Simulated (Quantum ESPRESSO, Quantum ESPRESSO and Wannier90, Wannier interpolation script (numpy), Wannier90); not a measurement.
# Spin Hall response of Re

How well does Re turn a charge current into a spin current?

Method: PBE, plane waves, spinors with spin–orbit coupling; Wannier interpolation, in Quantum ESPRESSO and Wannier90.

### 1. The structure

It takes space group P6_3/mmc (No. 194, hexagonal). The conventional cell has a = 2.761 Å, b = 2.761 Å, c = 4.458 Å, α = 90.00°, β = 90.00°, γ = 120.00°. Re has 12 Re at 2.74 to 2.76 Å nearest.

As a file:

```cif
data_structure
_symmetry_space_group_name_H-M 'P6_3/mmc'
_symmetry_Int_Tables_number 194
_cell_length_a 2.7608
_cell_length_b 2.7608
_cell_length_c 4.4582
_cell_angle_alpha 90.000
_cell_angle_beta 90.000
_cell_angle_gamma 120.000
_cell_volume 29.43
loop_
_atom_site_label
_atom_site_type_symbol
_atom_site_symmetry_multiplicity
_atom_site_Wyckoff_symbol
_atom_site_fract_x
_atom_site_fract_y
_atom_site_fract_z
_atom_site_occupancy
Re1 Re 2 c 0.33333 0.66667 0.25000 1
```

The cell is taken from the Crystallography Open Database. 

### 2. Self-consistent run

A spin Hall current needs spin–orbit coupling here, so the states are spinors from the start. The run fixes the density and the energy scale for the windows of the Wannier step.

Input file scf.in:

```
&control
  calculation = 'scf', prefix = 'w', outdir = './tmp', pseudo_dir = './pseudo'
/
&system
  ibrav = 0, nat = 2, ntyp = 1
  ecutwfc = 61
  occupations = 'smearing', smearing = 'fd', degauss = 0.003675
  nbnd = 55
  noncolin = .true., lspinorb = .true.
/
&electrons
  conv_thr = 1e-09, mixing_beta = 0.4, mixing_mode = 'plain', electron_maxstep = 100
/
CELL_PARAMETERS angstrom
 2.76080000 0.00000000 0.00000000
 -1.38040000 2.39092293 0.00000000
 0.00000000 0.00000000 4.45820000
ATOMIC_SPECIES
 Re 1.0 Re.upf
ATOMIC_POSITIONS crystal
 Re 0.33333333 0.66666667 0.25000000
 Re 0.66666667 0.33333333 0.75000000
K_POINTS automatic
 9 9 5 0 0 0
```

Run with:

```console
$ OMP_NUM_THREADS=1 mpirun -n 4 pw.x -nk 4 -in scf.in > scf.out
```

Log:

```text
[excerpt: banner, timings and solver notes left out]
Program PWSCF v.7.5 starts
     bravais-lattice index     =            0
     lattice parameter (alat)  =       5.2172  a.u.
     unit-cell volume          =     198.5897 (a.u.)^3
     number of atoms/cell      =            2
     number of atomic types    =            1
     number of electrons       =        30.00
     number of Kohn-Sham states=           55
     kinetic-energy cutoff     =      61.0000  Ry
     charge density cutoff     =     244.0000  Ry
     scf convergence threshold =      1.0E-09
     mixing beta               =       0.4000
     number of iterations used =            8  plain     mixing
     Exchange-correlation= PBE
                           (   1   4   3   4   0   0   0)
     Non magnetic calculation with spin-orbit
     celldm(1)=   5.217156  celldm(2)=   0.000000  celldm(3)=   0.000000
     celldm(4)=   0.000000  celldm(5)=   0.000000  celldm(6)=   0.000000
     crystal axes: (cart. coord. in units of alat)
               a(1) = (   1.000000   0.000000   0.000000 )
               a(2) = (  -0.500000   0.866025   0.000000 )
               a(3) = (   0.000000   0.000000   1.614822 )
     reciprocal axes: (cart. coord. in units 2 pi/alat)
               b(1) = (  1.000000  0.577350 -0.000000 )
               b(2) = (  0.000000  1.154701  0.000000 )
               b(3) = (  0.000000 -0.000000  0.619263 )
     PseudoPot. # 1 for Re read from file:
     ./pseudo/Re.upf
     Pseudo is Norm-conserving + core correction, Zval = 15.0
     Generated using ONCVPSP code by D. R. Hamann
     atomic species   valence    mass     pseudopotential
     Re               15.00     1.00000     Re( 1.00)
     24 Sym. Ops., with inversion, found (12 have fractional translation)
   Cartesian axes
     site n.     atom                  positions (alat units)
         1        Re     tau(   1) = (  -0.0000000   0.5773503   0.4037054  )
         2        Re     tau(   2) = (   0.5000000   0.2886751   1.2111163  )
     number of k points=    36  Fermi-Dirac smearing, width (Ry)=  0.0037
                       cart. coord. in units 2pi/alat
        k(    1) = (   0.0000000   0.0000000   0.0000000), wk =   0.0024691
        k(    2) = (   0.0000000   0.0000000   0.1238527), wk =   0.0049383
        k(    3) = (   0.0000000   0.0000000   0.2477054), wk =   0.0049383
        k(    4) = (   0.0000000   0.1283001   0.0000000), wk =   0.0148148
        k(    5) = (   0.0000000   0.1283001   0.1238527), wk =   0.0296296
        k(    6) = (   0.0000000   0.1283001   0.2477054), wk =   0.0296296
        k(    7) = (   0.0000000   0.2566001   0.0000000), wk =   0.0148148
[... cut ...]
   -14.6933 -14.6933 -14.6396 -14.6396 -14.4329 -14.4329 -14.3578 -14.3578
    18.9484  18.9484  19.9543  19.9543  20.2612  20.2612  20.7775  20.7775
    21.8796  21.8796  22.1068  22.1068  24.2037  24.2037  27.0607  27.0607
    27.4701  27.4701  27.7423  27.7423  30.6897  30.6897  30.7338  30.7338
    32.5602  32.5602  38.7990  38.7990  39.1964  39.1964  40.2615  40.2615
    40.5992  40.5992  40.9636  40.9636  41.2358  41.2358  48.3252
          k = 0.3333 0.5774 0.1239 (  1590 PWs)   bands (ev):
   -55.2998 -55.2998 -55.2998 -55.2998 -25.3521 -25.3521 -25.3490 -25.3490
   -14.7937 -14.7937 -14.6269 -14.6269 -14.4273 -14.4273 -14.2651 -14.2651
    19.2656  19.2656  19.8099  19.8099  20.0620  20.0620  20.7957  20.7957
    21.8837  21.8837  22.0497  22.0497  24.0813  24.0813  26.5028  26.5028
    27.3830  27.3830  27.5508  27.5508  31.2040  31.2040  31.2352  31.2352
    33.8867  33.8867  37.5713  37.5713  37.8703  37.8703  38.7730  38.7730
    41.5735  41.5735  42.5273  42.5273  42.9458  42.9458  48.0885
          k = 0.3333 0.5774 0.2477 (  1590 PWs)   bands (ev):
   -55.2998 -55.2998 -55.2998 -55.2998 -25.3548 -25.3548 -25.3495 -25.3495
   -14.8923 -14.8923 -14.6284 -14.6284 -14.4183 -14.4183 -14.1568 -14.1568
    19.5824  19.5824  19.7468  19.7468  20.0292  20.0292  20.6772  20.6772
    21.9183  21.9183  22.0179  22.0179  23.9776  23.9776  24.8696  24.8696
    27.5408  27.5408  27.6185  27.6185  32.7913  32.7913  32.9262  32.9262
    35.2976  35.2976  35.5650  35.5650  35.9593  35.9593  37.5815  37.5815
    43.6303  43.6303  43.8235  43.8235  44.1312  44.1312  46.3572
     the Fermi energy is    24.1600 ev
!    total energy              =    -347.83709377 Ry
     estimated scf accuracy    <          3.1E-11 Ry
     smearing contrib. (-TS)   =      -0.00129368 Ry
     internal energy E=F+TS    =    -347.83580009 Ry
     The total energy is F=E-TS. E is the sum of the following terms:
     one-electron contribution =     -35.70199615 Ry
     hartree contribution      =      38.01328561 Ry
     xc contribution           =     -69.48551879 Ry
     ewald contribution        =    -280.66157076 Ry
     convergence has been achieved in   8 iterations
     XML data file, charge density, pseudopotentials, collected wavefunctions
     Called by init_run:
     Called by electrons:
     Called by c_bands:
     Called by *egterg:
     Called by h_psi:
                                        0.00s GPU  (     333 calls)
     General routines
     Parallel routines
=------------------------------------------------------------------------------=
   JOB DONE.
=------------------------------------------------------------------------------=
=------------------------------------------------------------------------------=
   JOB DONE.
=------------------------------------------------------------------------------=
```

Wall time 29 s (4 MPI ranks of Intel Xeon Platinum 8488C (Sapphire Rapids), shared host); 1.9 min of CPU time.

Numbers from this step:

```yaml
fermi_energy: 24.16 eV
```

The run, held to time reversal, converged; its Fermi energy lies at 24.16 eV on this program's zero.

### 3. States along a path

A path that lies mostly off the mesh serves as the test of the interpolation.

Input file bands.in:

```
&control
  calculation = 'bands', prefix = 'w', outdir = './tmp', pseudo_dir = './pseudo', verbosity = 'low'
/
&system
  ibrav = 0, nat = 2, ntyp = 1
  ecutwfc = 61
  occupations = 'smearing', smearing = 'fd', degauss = 0.003675
  nbnd = 55
  noncolin = .true., lspinorb = .true.
/
&electrons
  conv_thr = 1e-09, mixing_beta = 0.4, mixing_mode = 'plain', electron_maxstep = 100, diago_full_acc = .true.
/
CELL_PARAMETERS angstrom
 2.76080000 0.00000000 0.00000000
 -1.38040000 2.39092293 0.00000000
 0.00000000 0.00000000 4.45820000
ATOMIC_SPECIES
 Re 1.0 Re.upf
ATOMIC_POSITIONS crystal
 Re 0.33333333 0.66666667 0.25000000
 Re 0.66666667 0.33333333 0.75000000
K_POINTS crystal_b
6
 0.00000000 0.00000000 0.00000000 10
 0.50000000 0.00000000 0.00000000 10
 0.33333333 0.33333333 0.00000000 10
 0.00000000 0.00000000 0.00000000 10
 0.00000000 0.00000000 0.50000000 10
 0.50000000 0.00000000 0.50000000 10
```

Run with:

```console
$ OMP_NUM_THREADS=1 mpirun -n 4 pw.x -nk 4 -in bands.in > bands.out
```

Log:

```text
[excerpt: banner, timings and solver notes left out]
[banner, memory and clock lines left out]
     bravais-lattice index     =            0
     lattice parameter (alat)  =       5.2172  a.u.
     unit-cell volume          =     198.5897 (a.u.)^3
     number of atoms/cell      =            2
     number of atomic types    =            1
     number of electrons       =        30.00
     number of Kohn-Sham states=           55
     kinetic-energy cutoff     =      61.0000  Ry
     charge density cutoff     =     244.0000  Ry
     Exchange-correlation= PBE
[...]
-55.3092 -55.3092 -55.3092 -55.3092 -25.3303 -25.3303 -25.3303 -25.3303
   -14.8140 -14.8140 -14.8140 -14.8140 -14.1178 -14.1178 -14.1178 -14.1178
    17.8929  17.8929  17.8929  17.8929  20.0717  20.0717  20.0717  20.0717
    24.4417  24.4417  24.4417  24.4417  25.1295  25.1295  25.1295  25.1295
    28.4444  28.4444  28.4444  28.4444  29.0794  29.0794  29.0794  29.0794
    34.4767  34.4767  34.4767  34.4767  40.2952  40.2952  40.2952  40.2952
    41.5069  41.5069  41.5069  41.5069  45.0611  45.0611  45.0611
     XML data file, pseudopotentials, collected wavefunctions
                                        0.00s GPU  (     464 calls)
                                        0.00s GPU  (     464 calls)
```

Wall time 23 s (4 MPI ranks); 93 s of CPU time.

### 4. States on the Wannier mesh

This interface needs every point of a uniform mesh, without symmetry, and many empty states for the outer window.

Input file nscf.in:

```
&control
  calculation = 'nscf', prefix = 'w', outdir = './tmp', pseudo_dir = './pseudo', verbosity = 'low'
/
&system
  ibrav = 0, nat = 2, ntyp = 1
  ecutwfc = 61
  occupations = 'smearing', smearing = 'fd', degauss = 0.003675
  nbnd = 90
  noncolin = .true., lspinorb = .true.
  nosym = .true., noinv = .true.
/
&electrons
  conv_thr = 1e-09, mixing_beta = 0.4, mixing_mode = 'plain', electron_maxstep = 100, diago_full_acc = .true.
/
CELL_PARAMETERS angstrom
 2.76080000 0.00000000 0.00000000
 -1.38040000 2.39092293 0.00000000
 0.00000000 0.00000000 4.45820000
ATOMIC_SPECIES
 Re 1.0 Re.upf
ATOMIC_POSITIONS crystal
 Re 0.33333333 0.66666667 0.25000000
 Re 0.66666667 0.33333333 0.75000000
K_POINTS crystal
108
 0.0000000000 0.0000000000 0.0000000000 0.00925926
 0.0000000000 0.0000000000 0.3333333333 0.00925926
 0.0000000000 0.0000000000 0.6666666667 0.00925926
 ... (the rest of the uniform mesh)
```

Run with:

```console
$ OMP_NUM_THREADS=1 mpirun -n 4 pw.x -nk 4 -in nscf.in > nscf.out
```

Log:

```text
[excerpt: banner, timings and solver notes left out]
[banner, memory and clock lines left out]
     bravais-lattice index     =            0
     lattice parameter (alat)  =       5.2172  a.u.
     unit-cell volume          =     198.5897 (a.u.)^3
     number of atoms/cell      =            2
     number of atomic types    =            1
     number of electrons       =        30.00
     number of Kohn-Sham states=           90
     kinetic-energy cutoff     =      61.0000  Ry
     charge density cutoff     =     244.0000  Ry
[...]
Dense  grid:    12803 G-vectors     FFT dimensions: (  25,  25,  45)
     The potential is recalculated from file :
     ./tmp/w.save/charge-density
     Starting wfcs are   40 randomized atomic wfcs +   50 random wfcs
     Band Structure Calculation
     End of band structure calculation
     Number of k-points >= 100: set verbosity='high' to print the bands.
     the Fermi energy is    24.0291 ev
     (compare with:    24.1600 eV, computed in scf)
     XML data file, pseudopotentials, collected wavefunctions
                                        0.00s GPU  (    1021 calls)
                                        0.00s GPU  (    1021 calls)
```

Elapsed: 1.8 min, on 4 MPI ranks.

### 5. Overlaps, projections and spin matrices

Overlaps between neighbouring points give spreads and the position operator; the spin matrices serve the spin current.

Input file pw2wan.in:

```
&inputpp
  outdir = './tmp', prefix = 'w', seedname = 'w'
  write_mmn = .true., write_amn = .true., write_spn = .true., spn_formatted = .true.
/
```

Run with:

```console
$ OMP_NUM_THREADS=1 mpirun -n 4 pw2wannier90.x -in pw2wan.in > pw2wannier90.out
```

Log:

```text
[excerpt: banner, timings and solver notes left out]
[banner, memory and clock lines left out]
     Reading nscf_save data
     ./tmp/w.save/
     IMPORTANT: XC functional enforced from input :
     Exchange-correlation= PBE
                           (   1   4   3   4   0   0   0)
     Any further DFT definition will be discarded
     Please, verify this is what you really want
     Reading collected, re-writing distributed wavefunctions
      Spin CASE ( non-collinear )
  Wannier mode is: standalone
  -----------------
  *** Reading nnkp
  -----------------
[...]
-0.000005    0.577353    0.403705  1  1  1    1.000000
[... cut ...]
  *** Compute  A projections
  Number of local k points =      108
  AMN calculated
  ---------------
  *** Compute  M
  ---------------
  Number of local k points =      108
  MMN calculated
  ------------------
  *** Compute  Spin
  ------------------
  Number of local k points =      108
  SPIN calculated
  *** Orbital terms are not computed
  *** SHC terms are not computed
  ----------------
  *** Write bands
  ----------------
  *** Plot info is not printed
  *** Parity info is not printed
  ------------
  *** Stop pp
  ------------
     Internal routines:
     Internal routines:
```

Run time: 38 s. Hardware: 4 MPI ranks.

### 6. Wannier90

The subspace is chosen for smoothness across the zone with the frozen states kept; with no localisation steps the functions are the projections of the trial orbitals on that subspace.

Input file w.win:

```
num_wann = 36
num_bands = 74
exclude_bands = 1-16
dis_win_max = 67.49
dis_froz_max = 27.16
dis_num_iter = 100
dis_conv_tol = 1e-7
dis_mix_ratio = 0.8
num_iter = 0
conv_tol = 1e-6
conv_window = 4
num_print_cycles = 50
guiding_centres = true
spinors = true
spn_formatted = true
write_u_matrices = true
begin projections
f=0.333333,0.666667,0.250000:s;p;d
f=0.666667,0.333333,0.750000:s;p;d
end projections
begin unit_cell_cart
ang
 2.76080000 0.00000000 0.00000000
 -1.38040000 2.39092293 0.00000000
 0.00000000 0.00000000 4.45820000
end unit_cell_cart
begin atoms_frac
Re 0.33333333 0.66666667 0.25000000
Re 0.66666667 0.33333333 0.75000000
end atoms_frac
mp_grid = 6 6 3
begin kpoints
 0.0000000000 0.0000000000 0.0000000000
 0.0000000000 0.0000000000 0.3333333333
 0.0000000000 0.0000000000 0.6666666667
 ... (the rest of the uniform mesh)
end kpoints
```

Run with:

```console
$ OMP_NUM_THREADS=1 mpirun -n 4 wannier90.x w > wannier90.out
```

Log:

```text
[excerpt: banners, tables of k-points and intermediate centres left out]
                                    SYSTEM
                                    ------
                              Lattice Vectors (Ang)
                    a_1     2.760800   0.000000   0.000000
                    a_2    -1.380400   2.390923   0.000000
                    a_3     0.000000   0.000000   4.458200
                   Unit Cell Volume:      29.42795  (Ang^3)
                        Reciprocal-Space Vectors (Ang^-1)
                    b_1     2.275857   1.313967  -0.000000
                    b_2     0.000000   2.627933   0.000000
                    b_3     0.000000  -0.000000   1.409355
 *----------------------------------------------------------------------------*
 |   Site       Fractional Coordinate          Cartesian Coordinate (Ang)     |
 +----------------------------------------------------------------------------+
 | re   1   0.33333   0.66667   0.25000   |   -0.00000   1.59395   1.11455    |
 | re   2   0.66667   0.33333   0.75000   |    1.38040   0.79697   3.34365    |
 *----------------------------------------------------------------------------*
                                ------------
                                K-POINT GRID
[... cut ...]
  WF centre and spread   18  (  0.000006,  1.590218,  1.114550 )     0.97858260
  WF centre and spread   19  (  1.380389,  0.796980,  3.343650 )     2.07759412
  WF centre and spread   20  (  1.380389,  0.796980,  3.343650 )     2.07759412
  WF centre and spread   21  (  1.380407,  0.796970,  3.343650 )     2.24936846
  WF centre and spread   22  (  1.380407,  0.796970,  3.343650 )     2.24936846
  WF centre and spread   23  (  1.380416,  0.738876,  3.343650 )     2.30279968
  WF centre and spread   24  (  1.380416,  0.738876,  3.343650 )     2.30279968
  WF centre and spread   25  (  1.380405,  0.859126,  3.343650 )     2.30375122
  WF centre and spread   26  (  1.380405,  0.859126,  3.343650 )     2.30375122
  WF centre and spread   27  (  1.380400,  0.796974,  3.343650 )     0.95121359
  WF centre and spread   28  (  1.380400,  0.796974,  3.343650 )     0.95121359
  WF centre and spread   29  (  1.380394,  0.769614,  3.343650 )     0.99763710
  WF centre and spread   30  (  1.380394,  0.769614,  3.343650 )     0.99763710
  WF centre and spread   31  (  1.380401,  0.824748,  3.343650 )     0.99763975
  WF centre and spread   32  (  1.380401,  0.824748,  3.343650 )     0.99763975
  WF centre and spread   33  (  1.380397,  0.793212,  3.343650 )     0.97858390
  WF centre and spread   34  (  1.380397,  0.793212,  3.343650 )     0.97858390
  WF centre and spread   35  (  1.380394,  0.800705,  3.343650 )     0.97858261
  WF centre and spread   36  (  1.380394,  0.800705,  3.343650 )     0.97858261
  Sum of centres and spreads ( 24.847200, 43.036613, 80.247600 )    55.34868160
         Spreads (Ang^2)       Omega I      =    32.371947172
        ================       Omega D      =     0.079702188
                               Omega OD     =    22.897032289
    Final Spread (Ang^2)       Omega Total  =    55.348681650
 Writing checkpoint file w.chk... done
 *---------------------------------------------------------------------------*
 |                               PLOTTING                                    |
 *---------------------------------------------------------------------------*
 *===========================================================================*
 *===========================================================================*
 All done: wannier90 exiting
```

Wannier90's subspace iteration was stopped at its cap, which is common practice; the check of the interpolation is the first test of the model.

Read from the output:

| Item | Value |
| --- | --- |
| gauge-invariant spread | 32.37 Å² |
| diagonal spread | 0.07970 Å² |
| off-diagonal spread | 22.90 Å² |
| total spread | 55.35 Å² |

(Part 1 of 2 ends here.)

[Logs and program files are shortened in this print: banners, set-up blocks, solver, clock and traceback lines can be left out without a mark of their own.]

[Logs are printed without paths, hosts, clocks, repeated set-up lines and the standing remarks that a program may print on its own settings, such as how far it seeks lower states.]

[Hosts, paths, dates, database ids (printed as entryN), source tags and the programs' standing remarks are cut or masked in the printed files.]

[Where a cell is said to come from a database of computed structures, the database is the Materials Project.]

[Lattice constants of own cells that a recipe calls measured were typed without a cited source.]
